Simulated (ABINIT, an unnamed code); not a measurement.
# GaAs (F-43m): G0W0 on several meshes in ABINIT, part 2 of 2

Aim: the GW shift of GaAs (F-43m) against the k mesh.

ABINIT 10.8.3; PBE and many-body steps on it, plane waves. Known limits of the many-body steps: not at the basis limit; mesh may overstate the screening; screening runs away on this mesh; no spin-orbit coupling; coarse k mesh.

So far. Step 4 (6×6×6): The gap on the mesh goes from 0.51 eV to 1.11 eV, a correction of +0.60 eV. Step 5 (Empty states on the mesh, 4×4×4 mesh, 148 bands): On this mesh the gap is 0.508 eV.

## Step 7: 4×4×4

This step: G0W0 on PBE, plane waves, norm-conserving pseudopotentials.

run.abi

```
acell 3*1.0 Angstrom
rprim 
  0.000000000000 2.826850000000 2.826850000000
  2.826850000000 0.000000000000 2.826850000000
  2.826850000000 2.826850000000 -0.000000000000
ntypat 2
znucl 31 33
natom 2
typat 1 2
xred 
  0.000000000000 0.000000000000 0.000000000000
  0.250000000000 0.250000000000 0.250000000000
pp_dirpath "pseudos"
pseudos "Ga.upf, As.upf"
ecut 45
ngkpt 4 4 4
nshiftk 1
shiftk 0 0 0
kptopt 1
chksymbreak 0
istwfk *1
occopt 1
irdwfk 1
optdriver 4
nband 140
gwcalctyp 0
ecutsigx 45
symsigma 1
nkptgw 1
kptgw 
  0.0000000000 0.0000000000 0.0000000000
bdgw 
  20 26
ecuteps 6.5
irdscr 1
ppmodel 1
indata_prefix "in"
outdata_prefix "out"
tmpdata_prefix "tmp"
```

Launch:

```sh
> OMP_NUM_THREADS=1 mpirun -n 4 abinit run.abi > log
```

The program printed:

```text
.Version 10.8.3 of ABINIT. v10.8.2 released Aug 2026.

 Symmetries : space group F-4 3 m (#216); Bravais cF (face-center cubic)
[... echo of the input left out ...]
== DATASET  1 ==================================================================
-   mpi_nproc: 4, omp_nthreads: 1 (-1 if OMP is not activated)

--- !DatasetInfo
iteration_state: {dtset: 1, }
dimensions: {natom: 2, nkpt: 8, mband: 140, nsppol: 1, nspinor: 1, nspden: 1, mpw: 4477, }
cutoff_energies: {ecut:  45.0, pawecutdg:  -1.0, }
electrons: {nelect:   4.40000000E+01, charge:   0.00000000E+00, occopt:   1.00000000E+00, tsmear:   1.00000000E-02, }

 SIGMA: Calculation of the GW corrections

 Based on a program developped by R.W. Godby, V. Olevano, G. Onida, and L. Reining.
 Incorporated in ABINIT by V. Olevano, G.-M. Rignanese, and M. Torrent.
.Using double precision arithmetic ; gwpc =  8

[... cell and pseudopotentials left out ...]
--------------------------------------------------------------------------------

 ==== K-mesh for the wavefunctions ====
 Number of points in the irreducible wedge :     8
[... list of points left out ...]
 Together with 24 symmetry operations and time-reversal symmetry
 yields    64 points in the full Brillouin Zone.

 ==== Q-mesh for screening function ====
 Number of points in the irreducible wedge :     8
[... list of points left out ...]
 Together with 24 symmetry operations and time-reversal symmetry
 yields    64 points in the full Brillouin Zone.

 vcoul_init : cutoff-mode = AUXILIARY_FUNCTION
 q-points for optical limit:   1
     1)      0.000010    0.000020    0.000030
 setmesh: FFT mesh size selected  =    45x   45x   45
          total number of points  =        91125

 Number of electrons calculated from density =   44.0000; Expected =   44.0000
[...]
number of q-points in BZ                           64
 number of frequencies for dSigma/dE                 9
 frequency step for dSigma/dE [eV]                0.25
 number of omega for Sigma on real axis              0
 max omega for Sigma on real axis  [eV]           0.00
 zcut for avoiding poles [eV]                     0.10

 EPSILON^-1 parameters (SCR file):
 dimension of the eps^-1 matrix on file            259
 dimension of the eps^-1 matrix used               259
 number of plane-waves for wavefunctions          4477
 number of bands                                   140
 number of q-points in IBZ                           8
 number of frequencies                               2
 number of real frequencies                          1
 number of imag frequencies                          1

 matrix elements of self-energy operator (all in [eV])

 Perturbative Calculation

--- !SelfEnergy_ee
iteration_state: {dtset: 1, }
kpoint     : [   0.000,    0.000,    0.000, ]
spin       : 1
KS_gap     :    0.508
QP_gap     :    1.123
Delta_QP_KS:    0.615
data: !SigmaeeData |
     Band     E0 <VxcDFT>   SigX SigC(E0)      Z dSigC/dE  Sig(E)    E-E0       E
       20   5.666 -14.357 -16.013   1.107   0.799  -0.251 -14.796  -0.439   5.227
       21   5.666 -14.357 -16.013   1.107   0.799  -0.251 -14.796  -0.439   5.227
       22   5.666 -14.357 -16.013   1.107   0.799  -0.251 -14.796  -0.439   5.227
       23   6.174 -14.700 -10.607  -3.873   0.803  -0.245 -14.523   0.176   6.350
       24   9.403 -11.528  -7.015  -4.383   0.803  -0.245 -11.424   0.104   9.507
       25   9.403 -11.528  -7.015  -4.383   0.803  -0.245 -11.424   0.104   9.507
       26   9.403 -11.528  -7.015  -4.383   0.803  -0.245 -11.424   0.104   9.507

== END DATASET(S) ==============================================================
================================================================================

 -outvars: echo values of variables after computation  --------
           etotal      0.0000000000E+00
            nband         140
             nkpt           8
          spgroup         216
 [... the other variables as echoed above ...]

 Calculation completed.
```

This step gave:

```yaml
g0w0_gap_on_the_points_computed: 1.123 eV
starting_gap_on_the_mesh: 0.5078 eV
k_of_the_valence_top: 0, 0, 0
k_of_the_conduction_bottom: 0, 0, 0
z_at_the_valence_top: 0.799
z_at_the_conduction_bottom: 0.803
least_direct_g0w0_gap_on_the_computed_points: 1.123 eV
```

Against G0W0 in ABINIT (6×6×6 mesh, 140 bands, screening to 176.9 eV, Godby-Needs plasmon pole), the gap moves by +0.016 eV.

## Step 8: The runs together

```tsv
run	mesh	bands	screening cutoff (eV)	DFT gap (eV)	gap on the mesh (eV)	direct (eV)	ε∞ used
6×6×6	6×6×6	140	176.9	0.508	1.107	1.107	52.24
4×4×4	4×4×4	140	176.9	0.508	1.123	1.123	140.74
```

## Step 9: Results

| Property | Result |
| --- | --- |
| 6×6×6 | 1.107 eV |
| 4×4×4 | 1.123 eV |
| known limits | not at the basis limit; mesh may overstate the screening; screening runs away on this mesh; no spin-orbit coupling; coarse k mesh |

4×4×4: +0.016 eV against 6×6×6. Bands and cutoff are finite, so the gap is not at the basis limit. The miss can reach some tenths of an eV and take either sign; the mesh is an error of its own. In the G0W0 runs levels were corrected at 1 k point alone, so a gap called «on the mesh» is the least over those, and an edge elsewhere would be missed. The 6×6×6 mesh is coarse for this cell, which bears on the long-range parts of exchange and screening. For the PBE start: The RPA ε∞ on this mesh reaches over 25; with a narrow direct gap a coarse mesh can overstate it, and the correction is then too small. For the PBE start: On this mesh the RPA ε∞ passes 90, more than nearly any semiconductor shows; a coarse mesh does this where one point with a narrow direct gap carries much weight. The screening is then too strong, and the G0W0 gap should not be taken as the material's. The many-body steps are scalar-relativistic: spin-orbit coupling is not in them.

[Paths, hosts, dates, memory and timing lines, banners, echoed tables and standing remarks are left out of the program output.]

[Logs are printed without paths, hosts, clocks, repeated set-up lines and the standing remarks that a program may print on its own settings, such as how far it seeks lower states.]

[Runs of the session that timed out or met a known fault of the program may be left out.]

[Hosts, paths, dates, database ids (printed as entryN), source tags and the programs' standing remarks are cut or masked in the printed files.]

[G0W0 gaps are taken among the corrected bands and points alone; a level outside them can change the order at an edge.]

[Where the unnamed code stands beside ABINIT at settings called matched, ABINIT's density can come from a denser mesh and the files from another edition; pairs whose starting gaps differed by over 0.03 eV were left out, so agreement reads better than it is.]
